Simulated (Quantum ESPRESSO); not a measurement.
## Computing U for Mn in MgMn2O4

Aim: a Hubbard U for Mn in MgMn2O4 from linear response.

Program: Quantum ESPRESSO 7.5. Level of theory: functionals named at each step; plane waves, U on orthogonalised atomic orbitals unless named otherwise, collinear spin, no spin–orbit coupling. Results are calculated unless marked as measured.

### 1. Starting point

Symmetry: Pmm2, No. 25, orthorhombic system. Conventional cell: a = 3.007 Å, b = 4.084 Å, c = 6.342 Å, α = 90.00°, β = 90.00°, γ = 90.00°. Mg has 6 O at 2.04 to 2.32 Å nearest. Mn has 6 O at 1.95 to 2.04 Å nearest. Nearest to Mn lie 6 O at 2.06 to 2.34 Å. Nearest to O lie 4 Mn at 2.01 to 2.10 Å. Nearest to O lie 2 Mn at 1.95 Å and 2 Mg at 2.11 Å. Nearest to O lie 2 Mg at 2.04 Å and 2 Mn at 2.06 Å. Farther neighbours and most contacts between anions are not listed.

The cell comes from a database of computed structures, and need not be the one that the compound takes in experiment.

### 2. Choosing the state

The response depends on the magnetic state, so a state is chosen first, with a typed U.

2 starts were run under PBE with U = 3.8 eV on Mn d, ortho-atomic projectors, Quantum ESPRESSO with GBRV potentials; the lowest per atom is taken, and its run is shown. Energies are taken at zero occupation width.

Contents of pw.in:

```
&control
  calculation = 'scf'
  prefix = 'pw'
  outdir = './tmp/'
  pseudo_dir = './pseudo/'
  verbosity = 'low'
/
&system
  ibrav = 0
  nat = 7
  ntyp = 3
  ecutwfc = 45
  ecutrho = 360
  nbnd = 50
  occupations = 'smearing'
  smearing = 'fd'
  degauss = 0.00367493
  nspin = 2
  starting_magnetization(1) = 0.3000
/
&electrons
  conv_thr = 1.8e-08
  electron_maxstep = 120
  mixing_beta = 0.3
  mixing_mode = 'plain'
/
ATOMIC_SPECIES
  Mn 54.9380 Mn.upf
  Mg 24.3050 Mg.upf
  O 15.9990 O.upf
CELL_PARAMETERS angstrom
  3.00682600 0.00000000 0.00000000
  0.00000000 4.08377000 0.00000000
  0.00000000 0.00000000 6.34190700
ATOMIC_POSITIONS crystal
  Mn 0.00000000 0.00000000 0.63603000
  Mn 0.50000000 0.50000000 0.35220500
  Mg 0.50000000 0.50000000 0.91374400
  O 0.50000000 0.00000000 0.42645300
  O 0.50000000 0.00000000 0.83272000
  O 0.00000000 0.50000000 0.13129200
  O 0.00000000 0.50000000 0.63463900
K_POINTS automatic
  7 5 4 0 0 0
HUBBARD {ortho-atomic}
U Mn-3d 3.8
```

Run with:

```console
$ OMP_NUM_THREADS=1 mpirun -n 8 pw.x -nk 8 -in pw.in > pw.out
```

The program printed:

```text
Program PWSCF v.7.5 starts
[...]
unit-cell volume          =     525.5161 (a.u.)^3
     number of atoms/cell      =            7
[...]
number of electrons       =        64.00
     number of Kohn-Sham states=           50
     kinetic-energy cutoff     =      45.0000  Ry
     charge density cutoff     =     360.0000  Ry
     scf convergence threshold =      1.8E-08
[...]
Exchange-correlation= SLA  PW   PBE  PBE
[...]
Hubbard projectors: ortho-atomic
     Hubbard parameters of DFT+U (Dudarev formulation) in eV:
[...]
atomic species   magnetization
[...]
4 Sym. Ops. (no inversion) found
[...]
number of k points=    36  Fermi-Dirac smearing, width (Ry)=  0.0037
[...]
Number of occupied Hubbard levels =   10.0000
     Atomic wfc used for Hubbard projectors are orthogonalized
[...]
iteration #  1     ecut=    45.00 Ry     beta= 0.30
[...]
Number of occupied Hubbard levels =    8.8782
     total energy              =    -676.35371521 Ry
     estimated scf accuracy    <       3.32918504 Ry
     total magnetization       =     8.00 Bohr mag/cell
     absolute magnetization    =     8.36 Bohr mag/cell
     iteration #  2     ecut=    45.00 Ry     beta= 0.30
[...]
total energy              =    -676.63699340 Ry
     estimated scf accuracy    <       2.12613006 Ry
     total magnetization       =     7.75 Bohr mag/cell
[...]
25.2826  25.3087
          k = 0.0000 0.0000-0.2371 (  2674 PWs)   bands (ev):
[...]
24.5208  25.3253
          k = 0.0000 0.1473 0.0000 (  2673 PWs)   bands (ev):
[...]
k = 0.0000 0.1473-0.2371 (  2660 PWs)   bands (ev):
[...]
[... cut ...]
[...]
k = 0.1429 0.0000-0.2371 (  2672 PWs)   bands (ev):
[...]
k = 0.4286 0.1473-0.2371 (  2680 PWs)   bands (ev):
[...]
k = 0.4286 0.2945 0.0000 (  2693 PWs)   bands (ev):
[...]
k = 0.4286 0.2945 0.1185 (  2688 PWs)   bands (ev):
[...]
23.3881  24.4959
          k = 0.4286 0.2945-0.2371 (  2686 PWs)   bands (ev):
[...]
12.9560  13.1298  13.3533  13.7225  13.8196  13.9594  17.9182  18.0659
    18.7051  19.1157  19.9293  20.4381  20.9855  21.6362  21.7373  22.3430
    22.7698  23.5822
     the Fermi energy is     8.8271 ev
!    total energy              =    -677.07369749 Ry
     estimated scf accuracy    <       0.00000001 Ry
     smearing contrib. (-TS)   =      -0.00129793 Ry
     internal energy E=F+TS    =    -677.07239956 Ry
     The total energy is F=E-TS. E is the sum of the following terms:
     one-electron contribution =    -413.41139456 Ry
     hartree contribution      =     231.68765195 Ry
     xc contribution           =     -99.62039250 Ry
     ewald contribution        =    -395.93243335 Ry
     Hubbard energy            =       0.20416890 Ry
     total magnetization       =     8.00 Bohr mag/cell
     absolute magnetization    =     8.80 Bohr mag/cell
     convergence has been achieved in  17 iterations
=------------------------------------------------------------------------------=
   JOB DONE.
=------------------------------------------------------------------------------=
```

Elapsed: 38 s, on 8 MPI ranks of Arm Neoverse V1, shared host; peak memory 1.1 GiB.

```csv
start,atoms,final state,energy (meV an atom)
parallel ++,7,ferromagnetic,0.0
compensated +−,7,ferrimagnetic,9.3
```

Spin moment in the sphere by atom:

```csv
atom,spin moment in the sphere (μB)
Mg1,0.01
Mn2,3.30
Mn3,3.78
O4,-0.17
O5,-0.12
O6,0.00
O7,-0.02
```

### 3. Reference state for the response (PBE, q = 0 alone, QE, GBRV)

The response needs a tightly converged ground state with the Hubbard machinery on and a vanishing or chosen U.

The potential files are GBRV's for PBE; pw.x takes the functional from them. The tables below number the atoms in the order of the source structure, while pw.in lists the atoms with a U first.

Contents of pw.in:

```
&control
  calculation = 'scf'
  prefix = 'pw'
  outdir = './tmp/'
  pseudo_dir = './pseudo/'
  verbosity = 'low'
/
&system
  ibrav = 0
  nat = 7
  ntyp = 4
  ecutwfc = 45
  ecutrho = 360
  nbnd = 49
  force_symmorphic = .true.
  occupations = 'smearing'
  smearing = 'fd'
  degauss = 0.00367493
  nspin = 2
  starting_magnetization(1) = 0.2400
  starting_magnetization(2) = 0.2800
/
&electrons
  conv_thr = 1.7e-11
  electron_maxstep = 120
  mixing_beta = 0.3
  mixing_mode = 'plain'
/
ATOMIC_SPECIES
  Mn1 54.9380 Mn.upf
  Mn2 54.9380 Mn.upf
  Mg 24.3050 Mg.upf
  O 15.9990 O.upf
CELL_PARAMETERS angstrom
  3.00682600 0.00000000 0.00000000
  0.00000000 4.08377000 0.00000000
  0.00000000 0.00000000 6.34190700
ATOMIC_POSITIONS crystal
  Mn1 0.00000000 0.00000000 0.63603000
  Mn2 0.50000000 0.50000000 0.35220500
  Mg 0.50000000 0.50000000 0.91374400
  O 0.50000000 0.00000000 0.42645300
  O 0.50000000 0.00000000 0.83272000
  O 0.00000000 0.50000000 0.13129200
  O 0.00000000 0.50000000 0.63463900
K_POINTS automatic
  6 4 3 0 0 0
HUBBARD {ortho-atomic}
U Mn1-3d 1e-08
U Mn2-3d 1e-08
```

The program printed:

```text
[banner, memory and clock lines left out]
Program PWSCF v.7.5 starts
[...]
unit-cell volume          =     525.5161 (a.u.)^3
     number of atoms/cell      =            7
[...]
number of electrons       =        64.00
     number of Kohn-Sham states=           49
     kinetic-energy cutoff     =      45.0000  Ry
     charge density cutoff     =     360.0000  Ry
     scf convergence threshold =      1.7E-11
[...]
Exchange-correlation= SLA  PW   PBE  PBE
[...]
Hubbard projectors: ortho-atomic
     Hubbard parameters of DFT+U (Dudarev formulation) in eV:
[...]
atomic species   magnetization
[...]
4 Sym. Ops. (no inversion) found
[...]
number of k points=    24  Fermi-Dirac smearing, width (Ry)=  0.0037
[...]
Number of occupied Hubbard levels =   10.0000
     Atomic wfc used for Hubbard projectors are orthogonalized
[...]
iteration #  1     ecut=    45.00 Ry     beta= 0.30
[...]
Number of occupied Hubbard levels =    8.7965
     total energy              =    -676.42889797 Ry
     estimated scf accuracy    <       3.54218089 Ry
     total magnetization       =     7.96 Bohr mag/cell
     absolute magnetization    =     8.00 Bohr mag/cell
     iteration #  2     ecut=    45.00 Ry     beta= 0.30
[...]
total energy              =    -675.58247480 Ry
     estimated scf accuracy    <      15.82588072 Ry
[...]
k = 0.1667-0.3681 0.1580 (  2676 PWs)   bands (ev):
[...]
k = 0.3333 0.1841 0.0000 (  2680 PWs)   bands (ev):
[...]
k = 0.3333 0.1841 0.1580 (  2690 PWs)   bands (ev):
[...]
k = 0.3333-0.3681 0.0000 (  2702 PWs)   bands (ev):
[...]
k = 0.3333-0.3681 0.1580 (  2688 PWs)   bands (ev):
[...]
k =-0.5000 0.0000 0.0000 (  2676 PWs)   bands (ev):
[...]
k =-0.5000 0.0000 0.1580 (  2694 PWs)   bands (ev):
[...]
k =-0.5000 0.1841 0.0000 (  2696 PWs)   bands (ev):
[...]
k =-0.5000 0.1841 0.1580 (  2682 PWs)   bands (ev):
[...]
k =-0.5000-0.3681 0.0000 (  2664 PWs)   bands (ev):
[...]
24.2330
          k =-0.5000-0.3681 0.1580 (  2676 PWs)   bands (ev):
[...]
11.6297  11.9710  12.1098  12.3461  12.7831  12.8760  17.0147  18.1055
    19.0522  19.7118  19.8955  19.9272  20.7832  21.5215  21.5785  22.5597
    23.0555
     the Fermi energy is     9.5399 ev
!    total energy              =    -677.30659311 Ry
     estimated scf accuracy    <          8.2E-12 Ry
     smearing contrib. (-TS)   =      -0.00155009 Ry
     internal energy E=F+TS    =    -677.30504301 Ry
     The total energy is F=E-TS. E is the sum of the following terms:
     one-electron contribution =    -413.63656357 Ry
     hartree contribution      =     231.74302662 Ry
     xc contribution           =     -99.47907271 Ry
     ewald contribution        =    -395.93243335 Ry
     Hubbard energy            =       0.00000000 Ry
     total magnetization       =     7.87 Bohr mag/cell
     absolute magnetization    =     8.01 Bohr mag/cell
     convergence has been achieved in  23 iterations
```

Wall time 39 s (8 MPI ranks); peak memory 1.1 GiB.

Numbers from this step:

- magnetization: 7.87 μB
- final state: ferromagnetic
- largest moment: 3.68 μB

### 4. PBE, q = 0 alone, QE, GBRV

The cheapest recipe shifts the site in the one cell. hp.x does this by perturbation theory on a saved ground state with a vanishing U.

Contents of hp.in:

```
&inputhp
  prefix = 'pw'
  outdir = './tmp/'
  nq1 = 1, nq2 = 1, nq3 = 1
  conv_thr_chi = 1.0e-06
  iverbosity = 2
/
```

Run with:

```console
$ OMP_NUM_THREADS=1 mpirun -n 8 hp.x -nk 8 -in hp.in > hp.out
```

The program printed:

```text
[banner, memory and clock lines left out]
Program HP v.7.5 starts
[...]
Calculation of Hubbard parameters using the HP code based on DFPT
[...]
Exchange-correlation= PBE
[...]
unit-cell volume          =      525.5161 (a.u.)^3
     number of atoms/cell      =             7
[...]
Input Hubbard parameters (in eV):
[...]
The grid of q-points ( 1, 1, 1)  (  1 q-points ) :
[...]
Calculation for q #   1 = (   0.0000000   0.0000000   0.0000000 )
[...]
G cutoff =  294.4131  (  60569 G-vectors)     FFT grid: ( 36, 48, 75)
     G cutoff =  147.2065  (  21435 G-vectors)  smooth grid: ( 25, 36, 54)
[...]
Atomic wfc used for the projector on the Hubbard manifold are orthogonalized
[...]
atom #  1   q point #   1   iter #   1
[...]
chi:   1  -0.6902361439
      chi:   2   0.3058612934
[...]
atom #  1   q point #   1   iter #   2
[...]
chi:   1   2.2665002347   residue:    2.9567363786
      chi:   2  -1.7559752730   residue:    2.0618365664
[...]
atom #  1   q point #   1   iter #   3
[...]
chi:   1  -0.0091382563   residue:    2.2756384911
      chi:   2  -0.0178216056   residue:    1.7381536674
[...]
atom #  1   q point #   1   iter #   4
[...]
chi:   1  -0.1416268094   residue:    0.1324885530
      chi:   2   0.0046570367   residue:    0.0224786422
[...]
atom #  1   q point #   1   iter #   5
[...]
atom #  1   q point #   1   iter #   6
[...]
CONVERGENCE HAS BEEN REACHED
[...]
q #   1 =  0.000000000   0.000000000   0.000000000
[...]
Exchange-correlation= PBE
[...]
The grid of q-points ( 1, 1, 1)  (  1 q-points ) :
[...]
Calculation for q #   1 = (   0.0000000   0.0000000   0.0000000 )
[...]
G cutoff =  294.4131  (  60569 G-vectors)     FFT grid: ( 36, 48, 75)
     G cutoff =  147.2065  (  21435 G-vectors)  smooth grid: ( 25, 36, 54)
[...]
Atomic wfc used for the projector on the Hubbard manifold are orthogonalized
[...]
chi:   1   0.3058622284
      chi:   2  -0.4653113842
[...]
atom #  2   q point #   1   iter #  23
[...]
atom #  2   q point #   1   iter #  24
[...]
chi:   2  -0.1033662149   residue:    0.0000011301
[...]
atom #  2   q point #   1   iter #  25
[...]
chi:   1   0.0039667940   residue:    0.0000004475
      chi:   2  -0.1033667892   residue:    0.0000005743
[...]
CONVERGENCE HAS BEEN REACHED
[...]
q #   1 =  0.000000000   0.000000000   0.000000000
     Post-processing calculation of Hubbard parameters ...
[...]
```

It took 6.8 min on 8 MPI ranks; peak memory 1.5 GiB; 54 min of CPU time.

Bare and screened response, and U:

```csv
site,electrons,χ₀ (1/eV),χ (1/eV),U (eV)
Mn (site 1 of hp.x),5.152,-0.6902,-0.1479,4.72
Mn (site 2 of hp.x),5.205,-0.4653,-0.1034,6.65
```

For Mn the on-site elements alone give 1/χ₀ − 1/χ = 5.31 eV, and the program reports 4.72 eV from the full matrices.

Hubbard_parameters.dat:

```text
=-------------------------------------------------------------------------------=

                                 Hubbard U parameters:

       site n.  type  label  spin  new_type  new_label  manifold  Hubbard U (eV)
         1        1   Mn1      1      1         Mn1        3d       4.7228
         2        2   Mn2      1      2         Mn2        3d       6.6519

  =-------------------------------------------------------------------------------=

          chi0 matrix :
   -0.690236    0.305862

    0.305862   -0.465311

          chi matrix :
   -0.147929    0.003966

    0.003966   -0.103367

        chi0^{-1} matrix :
   -2.044217   -1.343719

   -1.343719   -3.032361

        chi^{-1} matrix :
   -6.766969   -0.259626

   -0.259626   -9.684248

         Hubbard matrix :
    4.722752   -1.084092

   -1.084092    6.651887
```

U on Mn is 5.69 eV, as a mean over unlike sites. All images of the site are shifted together here, so the value is not converged.

The response is measured on a state that is ferromagnetic, 3.7 μB.

### 5. SCF at the computed U (PBE+U (5.69 eV, computed), QE, GBRV)

A last run at the computed value shows what it does to the state.

pw.in: that of step 3 with these lines changed.

```diff
@@ -14,3 +14,2 @@
   nbnd = 49
-  force_symmorphic = .true.
   occupations = 'smearing'
@@ -23,3 +22,3 @@
 &electrons
-  conv_thr = 1.7e-11
+  conv_thr = 1.8e-08
   electron_maxstep = 120
@@ -48,3 +47,3 @@
 HUBBARD {ortho-atomic}
-U Mn1-3d 1e-08
-U Mn2-3d 1e-08
+U Mn1-3d 5.69
+U Mn2-3d 5.69
```

Run with:

```console
$ OMP_NUM_THREADS=1 mpirun -n 8 pw.x -nk 8 -in pw.in > pw.out
```

The program printed:

```text
[banner, memory and clock lines left out]
Program PWSCF v.7.5 starts
[...]
unit-cell volume          =     525.5161 (a.u.)^3
     number of atoms/cell      =            7
[...]
number of electrons       =        64.00
     number of Kohn-Sham states=           49
     kinetic-energy cutoff     =      45.0000  Ry
     charge density cutoff     =     360.0000  Ry
[...]
The total energy is F=E-TS. E is the sum of the following terms:
     one-electron contribution =    -413.45488670 Ry
     hartree contribution      =     231.84766756 Ry
     xc contribution           =     -99.70075974 Ry
     ewald contribution        =    -395.93243335 Ry
     Hubbard energy            =       0.26299265 Ry
     total magnetization       =     8.00 Bohr mag/cell
     absolute magnetization    =     9.32 Bohr mag/cell
     convergence has been achieved in  18 iterations
[key lines of the parts left out:]
!    total energy              =    -676.97876181 Ry
the Fermi energy is     8.7049 ev
```

Wall time 30 s (8 MPI ranks); peak memory 1.1 GiB; 4 min of CPU time.

Numbers from this step:

- magnetization: 8 μB
- final state: ferromagnetic
- largest moment: 3.998 μB

### 6. Reference state for the response (PBE, q-mesh 2×2×1, QE, GBRV)

The response needs a tightly converged ground state with the Hubbard machinery on and a vanishing or chosen U.

pw.in: that of step 5 with these lines changed.

```diff
@@ -14,2 +14,3 @@
   nbnd = 49
+  force_symmorphic = .true.
   occupations = 'smearing'
@@ -22,3 +23,3 @@
 &electrons
-  conv_thr = 1.8e-08
+  conv_thr = 1.7e-11
   electron_maxstep = 120
@@ -47,3 +48,3 @@
 HUBBARD {ortho-atomic}
-U Mn1-3d 5.69
-U Mn2-3d 5.69
+U Mn1-3d 1e-08
+U Mn2-3d 1e-08
```

The program printed:

```text
[banner, memory and clock lines left out]
Program PWSCF v.7.5 starts
[...]
unit-cell volume          =     525.5161 (a.u.)^3
     number of atoms/cell      =            7
[...]
number of electrons       =        64.00
     number of Kohn-Sham states=           49
     kinetic-energy cutoff     =      45.0000  Ry
     charge density cutoff     =     360.0000  Ry
[...]
The total energy is F=E-TS. E is the sum of the following terms:
     one-electron contribution =    -413.63656357 Ry
     hartree contribution      =     231.74302662 Ry
     xc contribution           =     -99.47907271 Ry
     ewald contribution        =    -395.93243335 Ry
     Hubbard energy            =       0.00000000 Ry
     total magnetization       =     7.87 Bohr mag/cell
     absolute magnetization    =     8.01 Bohr mag/cell
     convergence has been achieved in  23 iterations
[key lines of the parts left out:]
!    total energy              =    -677.30659311 Ry
the Fermi energy is     9.5399 ev
```

It took 38 s on 8 MPI ranks; peak memory 1.1 GiB; 5 min of CPU time.

Read from the output:

```yaml
magnetization: 7.87 μB
final_state: ferromagnetic
largest_moment: 3.68 μB
```

### 7. PBE, q-mesh 2×2×1, QE, GBRV

A mesh of wavevectors stands for a supercell in which the shifted site is farther from its images. hp.x does this by perturbation theory on a saved ground state with a vanishing U.

Contents of hp.in:

```
&inputhp
  prefix = 'pw'
  outdir = './tmp/'
  nq1 = 2, nq2 = 2, nq3 = 1
  conv_thr_chi = 1.0e-06
  iverbosity = 2
/
```

Run with:

```console
$ OMP_NUM_THREADS=1 mpirun -n 8 hp.x -nk 8 -in hp.in > hp.out
```

The program printed:

```text
Program HP v.7.5 starts
[...]
Calculation of Hubbard parameters using the HP code based on DFPT
[...]
Exchange-correlation= PBE
[...]
unit-cell volume          =      525.5161 (a.u.)^3
     number of atoms/cell      =             7
[...]
Input Hubbard parameters (in eV):
[...]
The grid of q-points ( 2, 2, 1)  (  4 q-points ) :
[...]
Calculation for q #   1 = (   0.0000000   0.0000000   0.0000000 )
[...]
G cutoff =  294.4131  (  60569 G-vectors)     FFT grid: ( 36, 48, 75)
     G cutoff =  147.2065  (  21435 G-vectors)  smooth grid: ( 25, 36, 54)
[...]
Atomic wfc used for the projector on the Hubbard manifold are orthogonalized
[...]
atom #  1   q point #   1   iter #   1
[...]
chi:   1  -0.6902361439
      chi:   2   0.3058612934
[...]
atom #  1   q point #   1   iter #   2
[...]
chi:   1   2.2665002347   residue:    2.9567363786
      chi:   2  -1.7559752730   residue:    2.0618365664
[...]
atom #  1   q point #   1   iter #   3
[...]
chi:   1  -0.0091382563   residue:    2.2756384911
[...]
atom #  1   q point #   1   iter #  20
[...]
chi:   1  -0.1479288117   residue:    0.0000003792
      chi:   2   0.0039648973   residue:    0.0000006056
[...]
CONVERGENCE HAS BEEN REACHED
[...]
Calculation for q #   2 = (   0.0000000  -0.3681434   0.0000000 )
[...]
unit-cell volume          =     525.5161 (a.u.)^3
     number of atoms/cell      =            7
[...]
number of electrons       =        64.00
     number of Kohn-Sham states=           49
     kinetic-energy cutoff     =      45.0000  Ry
     charge density cutoff     =     360.0000  Ry
     Exchange-correlation= PBE
[...]
Hubbard projectors: ortho-atomic
     Hubbard parameters of DFT+U (Dudarev formulation) in eV:
[...]
atomic species   magnetization
[...]
4 Sym. Ops. (no inversion) found
[...]
number of k points=    48  Fermi-Dirac smearing, width (Ry)=  0.0037
[...]
Number of occupied Hubbard levels =   10.3564
     Atomic wfc used for Hubbard projectors are orthogonalized
[...]
G cutoff =  294.4131  (  60569 G-vectors)     FFT grid: ( 36, 48, 75)
     G cutoff =  147.2065  (  21435 G-vectors)  smooth grid: ( 25, 36, 54)
[...]
Atomic wfc used for the projector on the Hubbard manifold are orthogonalized
[...]
atom #  2   q point #   4   iter #   1
```

Run time: 21 min. Hardware: 8 MPI ranks; peak memory 1.4 GiB.

The run was stopped unfinished when the time set aside for it ran out, so what it printed is not taken as a result.

[end of part 1 of 2]

[Logs and program files are shortened in this print: banners, set-up blocks, solver, clock and traceback lines can be left out without a mark of their own.]

[Logs are printed without paths, hosts, clocks, repeated set-up lines and the standing remarks that a program may print on its own settings, such as how far it seeks lower states.]

[Hosts, paths, dates, database ids (printed as entryN), source tags and the programs' standing remarks are cut or masked in the printed files.]

[Where a cell is said to come from a database of computed structures, the database is the Materials Project.]
